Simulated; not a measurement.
# V_Cd in CdSe (P6_3mc), charge 0

How does the lattice of CdSe (P6_3mc) respond to V_Cd at charge 0, and which states lie at the filling edge? The model is a cell of 72 host atoms with 1 Cd taken out.

Method: plane-wave PAW DFT, r2SCAN; relaxation and single points of a defect supercell.

**1. The structure**

The cell holds 71 atoms: 35 Cd and 36 Se. Its edges and angles: a = 13.023 Å, b = 13.023 Å, c = 14.159 Å, α = 90.0°, β = 90.0°, γ = 120.0°. It derives from CdSe (space group P6_3mc). Nearest the centre at fractional (0.444, 0.556, 0.500): Se12 at 2.66 Å, Se43 at 2.66 Å, Se36 at 2.66 Å, Se38 at 2.66 Å, Cd14 at 4.34 Å, Cd45 at 4.34 Å, Cd37 at 4.34 Å, Cd10 at 4.34 Å.

The host's dielectric constants go in as inputs: (8.02, 8.02, 8.09) for the electrons alone, (11.43, 11.43, 12.09) with the ions, computed on the host (DFPT, PBEsol, on the r2SCAN cell), and a cell off the functional's own equilibrium shifts the ionic part.

The cell's shortest repeat is 13.0 Å.

The total moment is held at 2 μB.

**2. Relaxation, r2SCAN**

Random displacements of about 0.05 Å break the site symmetry at the start, so that the relaxation can reach a distorted minimum if there is one. Forces are taken at one point at (¼, ¼, ¼). The moment is locked at 2 μB to get this spin state; other moments, where tried, are runs of their own.

q0_M2.relax/input.yaml reads:

```yaml
crystal:
  lattice:
    - [13.02269577, 0.0, 0.0]
    - [-6.51134789, 11.27798537, 0.0]
    - [0.0, 0.0, 14.15932736]
  atoms:
    - { symbol: Cd, position: [0.11111111, 0.22222222, 2.861e-05] }
    - { symbol: Cd, position: [0.22222222, 0.11111111, 0.25002861] }
    - { symbol: Se, position: [0.11111111, 0.22222222, 0.18797139] }
    - { symbol: Se, position: [0.22222222, 0.11111111, 0.43797139] }
    - { symbol: Cd, position: [0.11111111, 0.22222222, 0.50002861] }
    - { symbol: Cd, position: [0.22222222, 0.11111111, 0.75002861] }
    - { symbol: Se, position: [0.11111111, 0.22222222, 0.68797139] }
    - { symbol: Se, position: [0.22222222, 0.11111111, 0.93797139] }
    - { symbol: Cd, position: [0.11111111, 0.55555556, 2.861e-05] }
    - { symbol: Cd, position: [0.22222222, 0.44444444, 0.25002861] }
    - { symbol: Se, position: [0.11111111, 0.55555556, 0.18797139] }
    - { symbol: Se, position: [0.22222222, 0.44444444, 0.43797139] }
    - { symbol: Cd, position: [0.11111111, 0.55555556, 0.50002861] }
    - { symbol: Cd, position: [0.22222222, 0.44444444, 0.75002861] }
    - { symbol: Se, position: [0.11111111, 0.55555556, 0.68797139] }
    - { symbol: Se, position: [0.22222222, 0.44444444, 0.93797139] }
    - { symbol: Cd, position: [0.11111111, 0.88888889, 2.861e-05] }
    - { symbol: Cd, position: [0.22222222, 0.77777778, 0.25002861] }
    - { symbol: Se, position: [0.11111111, 0.88888889, 0.18797139] }
    - { symbol: Se, position: [0.22222222, 0.77777778, 0.43797139] }
    - { symbol: Cd, position: [0.11111111, 0.88888889, 0.50002861] }
    - { symbol: Cd, position: [0.22222222, 0.77777778, 0.75002861] }
    - { symbol: Se, position: [0.11111111, 0.88888889, 0.68797139] }
    - { symbol: Se, position: [0.22222222, 0.77777778, 0.93797139] }
    - { symbol: Cd, position: [0.44444444, 0.22222222, 2.861e-05] }
    - { symbol: Cd, position: [0.55555556, 0.11111111, 0.25002861] }
    - { symbol: Se, position: [0.44444444, 0.22222222, 0.18797139] }
    - { symbol: Se, position: [0.55555556, 0.11111111, 0.43797139] }
    - { symbol: Cd, position: [0.44444444, 0.22222222, 0.50002861] }
    - { symbol: Cd, position: [0.55555556, 0.11111111, 0.75002861] }
    - { symbol: Se, position: [0.44444444, 0.22222222, 0.68797139] }
    - { symbol: Se, position: [0.55555556, 0.11111111, 0.93797139] }
    - { symbol: Cd, position: [0.44444444, 0.55555556, 2.861e-05] }
    - { symbol: Cd, position: [0.55555556, 0.44444444, 0.25002861] }
    - { symbol: Se, position: [0.44444444, 0.55555556, 0.18797139] }
    - { symbol: Se, position: [0.55555556, 0.44444444, 0.43797139] }
    - { symbol: Cd, position: [0.55555556, 0.44444444, 0.75002861] }
    - { symbol: Se, position: [0.44444444, 0.55555556, 0.68797139] }
    - { symbol: Se, position: [0.55555556, 0.44444444, 0.93797139] }
    - { symbol: Cd, position: [0.44444444, 0.88888889, 2.861e-05] }
    - { symbol: Cd, position: [0.55555556, 0.77777778, 0.25002861] }
    - { symbol: Se, position: [0.44444444, 0.88888889, 0.18797139] }
    - { symbol: Se, position: [0.55555556, 0.77777778, 0.43797139] }
    - { symbol: Cd, position: [0.44444444, 0.88888889, 0.50002861] }
    - { symbol: Cd, position: [0.55555556, 0.77777778, 0.75002861] }
    - { symbol: Se, position: [0.44444444, 0.88888889, 0.68797139] }
    - { symbol: Se, position: [0.55555556, 0.77777778, 0.93797139] }
    - { symbol: Cd, position: [0.77777778, 0.22222222, 2.861e-05] }
    - { symbol: Cd, position: [0.88888889, 0.11111111, 0.25002861] }
    - { symbol: Se, position: [0.77777778, 0.22222222, 0.18797139] }
    - { symbol: Se, position: [0.88888889, 0.11111111, 0.43797139] }
    - { symbol: Cd, position: [0.77777778, 0.22222222, 0.50002861] }
    - { symbol: Cd, position: [0.88888889, 0.11111111, 0.75002861] }
    - { symbol: Se, position: [0.77777778, 0.22222222, 0.68797139] }
    - { symbol: Se, position: [0.88888889, 0.11111111, 0.93797139] }
    - { symbol: Cd, position: [0.77777778, 0.55555556, 2.861e-05] }
    - { symbol: Cd, position: [0.88888889, 0.44444444, 0.25002861] }
    - { symbol: Se, position: [0.77777778, 0.55555556, 0.18797139] }
    - { symbol: Se, position: [0.88888889, 0.44444444, 0.43797139] }
    - { symbol: Cd, position: [0.77777778, 0.55555556, 0.50002861] }
    - { symbol: Cd, position: [0.88888889, 0.44444444, 0.75002861] }
    - { symbol: Se, position: [0.77777778, 0.55555556, 0.68797139] }
    - { symbol: Se, position: [0.88888889, 0.44444444, 0.93797139] }
    - { symbol: Cd, position: [0.77777778, 0.88888889, 2.861e-05] }
    - { symbol: Cd, position: [0.88888889, 0.77777778, 0.25002861] }
    - { symbol: Se, position: [0.77777778, 0.88888889, 0.18797139] }
    - { symbol: Se, position: [0.88888889, 0.77777778, 0.43797139] }
    - { symbol: Cd, position: [0.77777778, 0.88888889, 0.50002861] }
    - { symbol: Cd, position: [0.88888889, 0.77777778, 0.75002861] }
    - { symbol: Se, position: [0.77777778, 0.88888889, 0.68797139] }
    - { symbol: Se, position: [0.88888889, 0.77777778, 0.93797139] }
  host:
    repeats: [3, 3, 2]
    atoms:
      - { symbol: Cd, position: [0.33333333, 0.66666667, 5.722e-05] }
      - { symbol: Cd, position: [0.66666667, 0.33333333, 0.50005722] }
      - { symbol: Se, position: [0.33333333, 0.66666667, 0.37594278] }
      - { symbol: Se, position: [0.66666667, 0.33333333, 0.87594278] }
basis:
  ecutwfc: 500
  xc_grid: 2
hamiltonian:
  xc: r2scan
  pseudopotentials: { kind: paw, paw: { folder: soft_1 } }
kpoints:
  mp_grid: { grid: [1, 1, 1], shift: [0.25, 0.25, 0.25] }
magnetization:
  spin_polarized: true
  initial_magnetization: 2
  spin_locking: { lock_magnetization: hard }
scf:
  occupations: { method: fixed }
  max_iter: 100
output:
  forces: true
  charged_corrections:
    epsilon: [8.02, 8.02, 8.09]
    static_epsilon: [11.43, 11.43, 12.09]
    defect_position: [0.444444, 0.555556, 0.500029]
relax:
  f_tol: 0.02
  max_steps: 80
  random_displacement: { amplitude: 0.05, seed: 161 }
checkpoint:
  write: "../q0_M2.relax.run"
  compress: false
  write_wavefunctions: true
  write_every: 100000
```

Launch:

```
$ dft run input.yaml --threads 6 --pin off --max-ram 37683MiB --backend cuda --events-out ev --progress --plain --runs-dir out
```

Numbers of over 12 decimals in the logs are rounded to 6 here.

Log:

```text
[... repeated set-up lines and file paths are left out, and long positions are rounded to six places ...]
Warning: This run holds its total moment fixed (magnetization.spin_locking.lock_magnetization: hard) and mixes its density by anderson or broyden (scf.mixing.algorithm, typed or taken by auto). [...]
Engine: dft, x86_64-unknown-linux-gnu
Pseudopotentials: kind: paw
Pseudopotential: Cd, paw, valence charge 20, recommended cutoff 500 eV (meta_gga), soft_1/Cd.paw
Pseudopotential: Se, paw, valence charge 16, recommended cutoff 500 eV (meta_gga), soft_1/Se.paw
Functional definition: r2SCAN
  parameter k0 = 0.174
  parameter k1 = 0.065
  parameter a1 = 4.9479
  exchange = r2scan_x(k0 = k0, k1 = k1, a1 = a1)
  correlation = r2scan_c
device memory: the entry about to start is reckoned to put 17.8 GiB on a device that reports 59.4 GiB free
GPU FFT provider: cuFFT
GPU libraries: cuBLAS 13.8.2, cuFFT 12.4.0, cuSOLVER 12.3.4
Crystal: 71 atoms, lattice volume = 2079.577 Å³
Basis set: ecut = 500 eV, 52785 PW (Γ), exchange–correlation on 192×192×216 points (8 copies of the dense FFT grid, shifted against one another)
Bands: 767, of which v1, the nominal top of the filled ones, is band 638 counted from 1 (637 counted from 0)
Symmetry: 1 space group operations
k-points: 1
Non-local potential: Cd, projectors of the file, l = 0: 3, l = 1: 2, l = 2: 2, l = 3: 1
Non-local potential: Se, projectors of the file, l = 0: 2, l = 1: 2, l = 2: 3, l = 3: 1
PAW form: soft (Blöchl's): semilocal exchange-correlation on the pseudo side does not see the compensation charge
PAW frozen core: Cd, regenerated for the run's functional (the file was generated under x = pbe(κ = 0.804, μ = 0.219515), c = pbe(β = 0.066725))
PAW frozen core: Se, regenerated for the run's functional (the file was generated under x = pbe(κ = 0.804, μ = 0.219515), c = pbe(β = 0.066725))
PAW one-centre angular grid: Cd, 590 points (default); XC on 160 Gauss nodes
PAW one-centre angular grid: Se, 590 points (default); XC on 160 Gauss nodes
Initial density: superposition of atomic densities (chi_scale 0.1, normalization cell, long waves kept (reshape's long-wave potential 0.25 eV rms))
Starting moments: Σ|m| = 2 μB on 71 of 71 sites
Initial wavefunctions: pseudopotential atomic-orbital guess
GPU buffer pool allocated for 995328 grid points (all kernels)
GPU transforms: local potential and band sums: pruned to the plane-wave sphere, on 96×96×108
Functional: x = r2scan, c = r2scan; τ floored in thin density (d = 2e-4 eV/Å³)
SCF iter   1: F=—  HF=-486667.783112 eV  |F-HF|=—  |Δ(HF+E_count)|=         —  Δρ=2.60e-2 (↑2.57e-2 ↓2.60e-2)  dr2=5.34e1  dr2_τ=2.95e-2  dr2_m=1.92e-1  M=2.000 μB ∫|m|=2.060 μB  β_m=1.20  ethr=3.10e-3  ⟨swp⟩=5.0  Hψ=4186  notcnv=0  defer=250
preconditioner: auto → Resta (q_TF=auto, 2.515 Å⁻¹)  ε∞=3.4  [insulator: Δε(μ)=0.201 eV  Ē_g=13.133 eV  n_scr=562 (ndim 8)  ℏωp=20.5 eV  f_vac=0.179  ε∞_Penn≈3.4]
spin=Collinear: Resta preconditioning applied to the charge; magnetization (m = ρ↑ − ρ↓) channel mixes plain (no charge-response kernel on spin).
SCF iter   2: F=—  HF=-486657.081671 eV  |F-HF|=—  |Δ(HF+E_count)|=    1.07e1  Δρ=1.55e-2 (↑1.54e-2 ↓1.55e-2)  dr2=1.79e1  dr2_τ=1.60e-1  dr2_m=4.63e-3  M=2.000 μB ∫|m|=2.318 μB  β_m=1.20  ethr=3.10e-3  ⟨swp⟩=2.5  Hψ=2279  notcnv=0  defer=252  κ⁻¹=1.0e0(r=1)
SCF iter   3: F=—  HF=-486652.916474 eV  |F-HF|=—  |Δ(HF+E_count)|=    4.17e0  Δρ=6.43e-3 (↑6.43e-3 ↓5.97e-3)  dr2=1.79e0  dr2_τ=1.04e-2  dr2_m=1.26e-2  M=2.000 μB ∫|m|=2.386 μB  β_m=1.20  ethr=1.40e-3  ⟨swp⟩=2.0  Hψ=2064  notcnv=0  defer=254  κ⁻¹=2.2e-2(r=2)
SCF iter   4: F=—  HF=-486652.857344 eV  |F-HF|=—  |Δ(HF+E_count)|=   5.91e-2  Δρ=3.95e-3 (↑3.45e-3 ↓3.95e-3)  dr2=8.66e-1  dr2_τ=3.40e-3  dr2_m=6.87e-3  M=2.000 μB ∫|m|=2.303 μB  β_m=1.20  ethr=1.40e-4  ⟨swp⟩=2.0  Hψ=2074  notcnv=0  defer=254  κ⁻¹=1.0e-2(r=3)
SCF iter   5: F=—  HF=-486652.845757 eV  |F-HF|=—  |Δ(HF+E_count)|=   1.16e-2  Δρ=1.79e-3 (↑1.79e-3 ↓1.62e-3)  dr2=2.55e-1  dr2_τ=9.34e-4  dr2_m=1.71e-3  M=2.000 μB ∫|m|=2.300 μB  β_m=1.20  ethr=6.79e-5  ⟨swp⟩=3.0  Hψ=1958  notcnv=0  defer=254  κ⁻¹=5.9e-3(r=4)
SCF iter   6: F=—  HF=-486652.910905 eV  |F-HF|=—  |Δ(HF+E_count)|=   6.51e-2  Δρ=2.09e-3 (↑5.70e-4 ↓2.09e-3)  dr2=3.56e-1  dr2_τ=1.26e-3  dr2_m=2.28e-2  M=2.000 μB ∫|m|=2.301 μB  β_m=1.20  ethr=2.00e-5  ⟨swp⟩=3.0  Hψ=2109  notcnv=0  defer=254  κ⁻¹=1.0e-3(r=5)
SCF iter   7: F=—  HF=-486652.922951 eV  |F-HF|=—  |Δ(HF+E_count)|=   1.20e-2  Δρ=1.45e-3 (↑4.44e-4 ↓1.45e-3)  dr2=1.90e-1  dr2_τ=5.45e-4  dr2_m=9.31e-3  M=2.000 μB ∫|m|=2.288 μB  β_m=1.20  ethr=2.00e-5  ⟨swp⟩=2.5  Hψ=1973  notcnv=0  defer=254  κ⁻¹=2.8e-4(r=6)
SCF iter   8: F=—  HF=-486652.924205 eV  |F-HF|=—  |Δ(HF+E_count)|=   1.25e-3  Δρ=6.01e-4 (↑4.02e-4 ↓6.01e-4)  dr2=3.92e-2  dr2_τ=1.07e-4  dr2_m=1.09e-3  M=2.000 μB ∫|m|=2.287 μB  β_m=1.20  ethr=1.49e-5  ⟨swp⟩=2.5  Hψ=1866  notcnv=0  defer=254  κ⁻¹=1.4e-4(r=7)
SCF iter   9: F=—  HF=-486652.901270 eV  |F-HF|=—  |Δ(HF+E_count)|=   2.29e-2  Δρ=6.18e-4 (↑2.41e-4 ↓6.18e-4)  dr2=3.17e-2  dr2_τ=1.02e-4  dr2_m=1.74e-3  M=2.000 μB ∫|m|=2.286 μB  β_m=1.20  ethr=3.07e-6  ⟨swp⟩=3.0  Hψ=2070  notcnv=0  defer=254  κ⁻¹=6.8e-5(r=8)
[...]
relax step   3: F+E_penalty+E_count = -486653.50213963 eV  Δ(F+E_penalty+E_count) = -2.232e-1 eV  max|allowed force component| = 2.025e-1 eV/Å  Δτ_max = 0.2000 Å  (14 SCF iters, dr2 threshold 1.19e-5 eV, accepted)
relax step   4: F+E_penalty+E_count = -486653.51672789 eV  Δ(F+E_penalty+E_count) = -1.459e-2 eV  max|allowed force component| = 1.196e-1 eV/Å  Δτ_max = 0.1948 Å  (15 SCF iters, dr2 threshold 8.83e-6 eV, accepted)
relax step   5: F+E_penalty+E_count = -486653.49245585 eV  Δ(F+E_penalty+E_count) = +2.427e-2 eV  max|allowed force component| = 1.952e-1 eV/Å  Δτ_max = 0.1534 Å  (14 SCF iters, dr2 threshold 3.08e-6 eV, rejected (line search))
[...]
relax step   6: F+E_penalty+E_count = -486653.52675012 eV  Δ(F+E_penalty+E_count) = -1.002e-2 eV  max|allowed force component| = 1.899e-2 eV/Å  Δτ_max = 0.0767 Å  (17 SCF iters, accepted)
NSCF: frozen V_eff on 1 k-points
the band table was solved once a step of the walk had ended and its energy, with any forces and stress, was formed, with the checks that follow a solve (6181 applications of the Hamiltonian). They found nothing against the state; [...]
iter 1 solved again at ethr=2.77e-12 eV; its pass at ethr=3.10e-3 eV (dr2=3.53e-8 eV) is discarded
SCF iter   1: F=—  HF=-486653.526750 eV  |F-HF|=—  |Δ(HF+E_count)|=         —  Δρ=8.08e-7 (↑7.53e-7 ↓8.08e-7)  dr2=3.52e-8  dr2_τ=4.06e-10  dr2_m=7.60e-10  M=2.000 μB ∫|m|=2.269 μB  β_m=1.20  ethr=2.77e-12  ⟨swp⟩=2.0  Hψ=5538  notcnv=0
SCF iter   2: F=-486653.526750 eV  HF=-486653.526750 eV  |F-HF|=3.26e-9  |Δ(HF+E_count)|=   1.63e-9  Δρ=5.74e-7 (↑5.50e-7 ↓5.74e-7)  dr2=1.98e-8  dr2_τ=2.15e-10  dr2_m=5.50e-11  M=2.000 μB ∫|m|=2.269 μB  ethr=2.76e-12  ⟨swp⟩=3.0  Hψ=3101  notcnv=0
SCF 7 converged in 2 iterations: F = -486653.526750 eV  dr2 = 1.98e-8
NSCF: frozen V_eff on 1 k-points
the band table was solved once a step of the walk had ended and its energy, with any forces and stress, was formed, with the checks that follow a solve (4724 applications of the Hamiltonian). They found nothing against the state; [...]
SCF converged after 2 iterations
Stability not checked: this state was not tested for a lower state beside it, because the mixer in use, unlike msr1, does not test its closes by its own steps (another_mixer; see scf.mixing.algorithm and scf.lower_state_search)
Magnetization: 2.0000 μB (639.0000 up, 637.0000 down)
Absolute magnetization: 2.2392 μB (∫|ρ↑−ρ↓|, with the PAW one-centre terms)
Spin contamination: 0.0064 ħ² per cell (⟨S²⟩ above its minimum at these occupations)
Per-site moments (μB) at R_I (Å): [(0.00118848, 1.096950), (0.000795314, 1.097006), (0.00998355, 1.095814), [... 68 left out ...]
Free energy (F): -486653.526750 eV
Harris-Foulkes:  -486653.526750 eV  (|F-HF|=3.26e-9)
Internal energy: -486653.526750 eV  (E = F + TS)
E sigma→0 (E₀):  -486653.526750 eV
Fermi energy:    6.194251 (↑ 6.194251, ↓ 6.181304) eV
--- Per-component energies (eV) ---
  E_band       = -33778.953980
  E_kinetic    = 19400.369635
  E_local      = -239520.550591  (includes V_loc(G=0)·N_el)
  E_nonlocal   = -8491.418367
  E_hartree    = 116353.092618
  E_xc         = -8099.046065
  E_vxc        = -11065.218870  (∫ρ·V_xc dr)
  E_paw        = -221376.975680  (= ΣΔE_a)
  E_vpaw       = -27503.048631  (= ΣTr[D̂ρ^β])
  E_aug_tail   = 0.000192  (compensation charges beyond the density's cutoff)
  E_vtau       = 694.728096  (kinetic-family band-sum trace: ∫τ·v_τ [+ j·A + Jᵃ·Aᵃ] dr)
  E_ewald      = -144835.700365
  E_core_change = -83.298126  (= ΣΔE_core)
  E_smearing   = -0.000000  (= −TS)
  E_closure    = 0.000000  (closes the sum)
  Σ components = -486653.526750   (vs F -486653.526750, Δ=0.00e0)
--- Forces (eV/Å), atoms counted from 1 ---
  atom   1  Cd     0.00027076     0.01017591    -0.01361147
  atom   2  Cd     0.00121988    -0.00150868     0.00524459
  [... 7 atoms left out ...]
  atom  10  Cd    -0.00383866    -0.00152825     0.00206653
  [... 1 atom left out ...]
  atom  12  Se     0.01898261     0.00073330    -0.01153264
  [... 1 atom left out ...]
  atom  14  Cd    -0.00918861    -0.00484904     0.00193392
  [... 19 atoms left out ...]
  atom  34  Cd    -0.00544494     0.00171303     0.00503604
  [... 1 atom left out ...]
  atom  36  Se     0.00374099    -0.00024069    -0.00388930
  atom  37  Cd     0.01303806    -0.00162131    -0.00468197
  atom  38  Se    -0.00446763    -0.00383196     0.00643666
  [... 2 atoms left out ...]
  atom  41  Cd    -0.00184175     0.00256815     0.00308114
  [... 1 atom left out ...]
  atom  43  Se     0.00733017    -0.00447949    -0.00364535
  [... 1 atom left out ...]
  atom  45  Cd     0.00508261     0.01133419    -0.00054210
  [... 26 atoms left out ...]
  max |Σ_I F_I| component: 7.95e-3 eV/Å
--- Band table (eV) ---
  k-point 0 ↑: bands = ["-97.9917", "-97.9910", "-97.9869", "-97.9802", [... 759 left out ...] "14.7842", "14.8145", "14.8559", "14.8886"]
  k-point 0 ↓: bands = ["-97.9891", "-97.9882", "-97.9842", "-97.9770", [... 759 left out ...] "14.8016", "14.8324", "14.8744", "14.9025"]
--- Relaxed structure (6 steps of the walk, 5 accepted, 0 SCFs on fresh bases) ---
  F+E_penalty+E_count = -486653.52675012 eV   max|allowed force component| = 1.899e-2 eV/Å
  atoms:
    - { symbol: Cd, position: [0.110804, 0.223267, -6.435001921568977e-5] }
    - { symbol: Cd, position: [0.222166, 0.110433, 0.250092] }
    [... 7 atoms left out ...]
    - { symbol: Cd, position: [0.222581, 0.442785, 0.260182] }
    [... 1 atom left out ...]
    - { symbol: Se, position: [0.238725, 0.453582, 0.444857] }
    [... 1 atom left out ...]
    - { symbol: Cd, position: [0.226604, 0.445597, 0.744650] }
    [... 19 atoms left out ...]
    - { symbol: Cd, position: [0.553820, 0.443798, 0.254318] }
    [... 1 atom left out ...]
    - { symbol: Se, position: [0.552610, 0.447035, 0.440782] }
    - { symbol: Cd, position: [0.554652, 0.446252, 0.745184] }
    - { symbol: Se, position: [0.445493, 0.556092, 0.678444] }
    [... 2 atoms left out ...]
    - { symbol: Cd, position: [0.554036, 0.772227, 0.258785] }
    [... 1 atom left out ...]
    - { symbol: Se, position: [0.546280, 0.761110, 0.444767] }
    [... 1 atom left out ...]
    - { symbol: Cd, position: [0.554899, 0.773223, 0.746356] }
    [... 26 atoms left out ...]
```

The job ended after 52 s (1 × NVIDIA H100 80GB HBM3 with 6 threads of AMD EPYC 7R13 (Zen 3), shared host; peak memory 6.6 GiB).

Step by step:

```csv
step,energy less that of the first step (eV),largest force component (eV/Å)
1,0.0000,0.6109
2,-0.3748,0.4362
3,-0.5980,0.2024
4,-0.6126,0.1196
5,-0.5883,0.1952
6,-0.6226,0.0190
```

Relaxation step 5 was tried and not accepted.

The atoms that moved most (Å, from the sites as typed, ahead of the random displacement, the mean shift of all atoms taken out):

```csv
atom,dx,dy,dz,length
Se12,0.156,0.108,0.097,0.213
Se43,-0.012,-0.183,0.096,0.207
Cd10,0.016,-0.014,0.143,0.145
Cd41,0.017,-0.058,0.124,0.138
Se38,0.010,0.011,-0.135,0.136
Cd5,-0.023,0.111,-0.056,0.127
Cd68,-0.105,-0.027,-0.044,0.117
Cd14,0.050,0.018,-0.076,0.093
```

The largest force component ends at 0.0190 eV/Å, within the tolerance of 0.02 eV/Å. The energy fell by 0.62 eV, counted from the randomly displaced start.

The atoms nearest to the centre after the run:

```csv
atom,distance (Å)
Se43,2.447
Se12,2.448
Se38,2.526
Se36,2.584
Cd41,4.200
Cd10,4.218
Cd14,4.247
Cd44,4.261
Cd5,4.261
Cd68,4.262
Cd13,4.262
Cd37,4.264
Cd45,4.265
Cd34,4.281
Cd60,4.296
Cd29,4.302
```

(Continued in part 2 of 2.)

[Logs are printed without paths, hosts, clocks, repeated set-up lines and the standing remarks that a program may print on its own settings, such as how far it seeks lower states.]

[Hosts, paths, dates, database ids (printed as entryN), source tags and the programs' standing remarks are cut or masked in the printed files.]

[A defect's name tells the site on which it was built; relaxed atoms can leave that site.]

[For some hosts the program warned that the k-mesh of the response run may be too coarse for force constants and the static dielectric constant; such warnings are not shown here.]
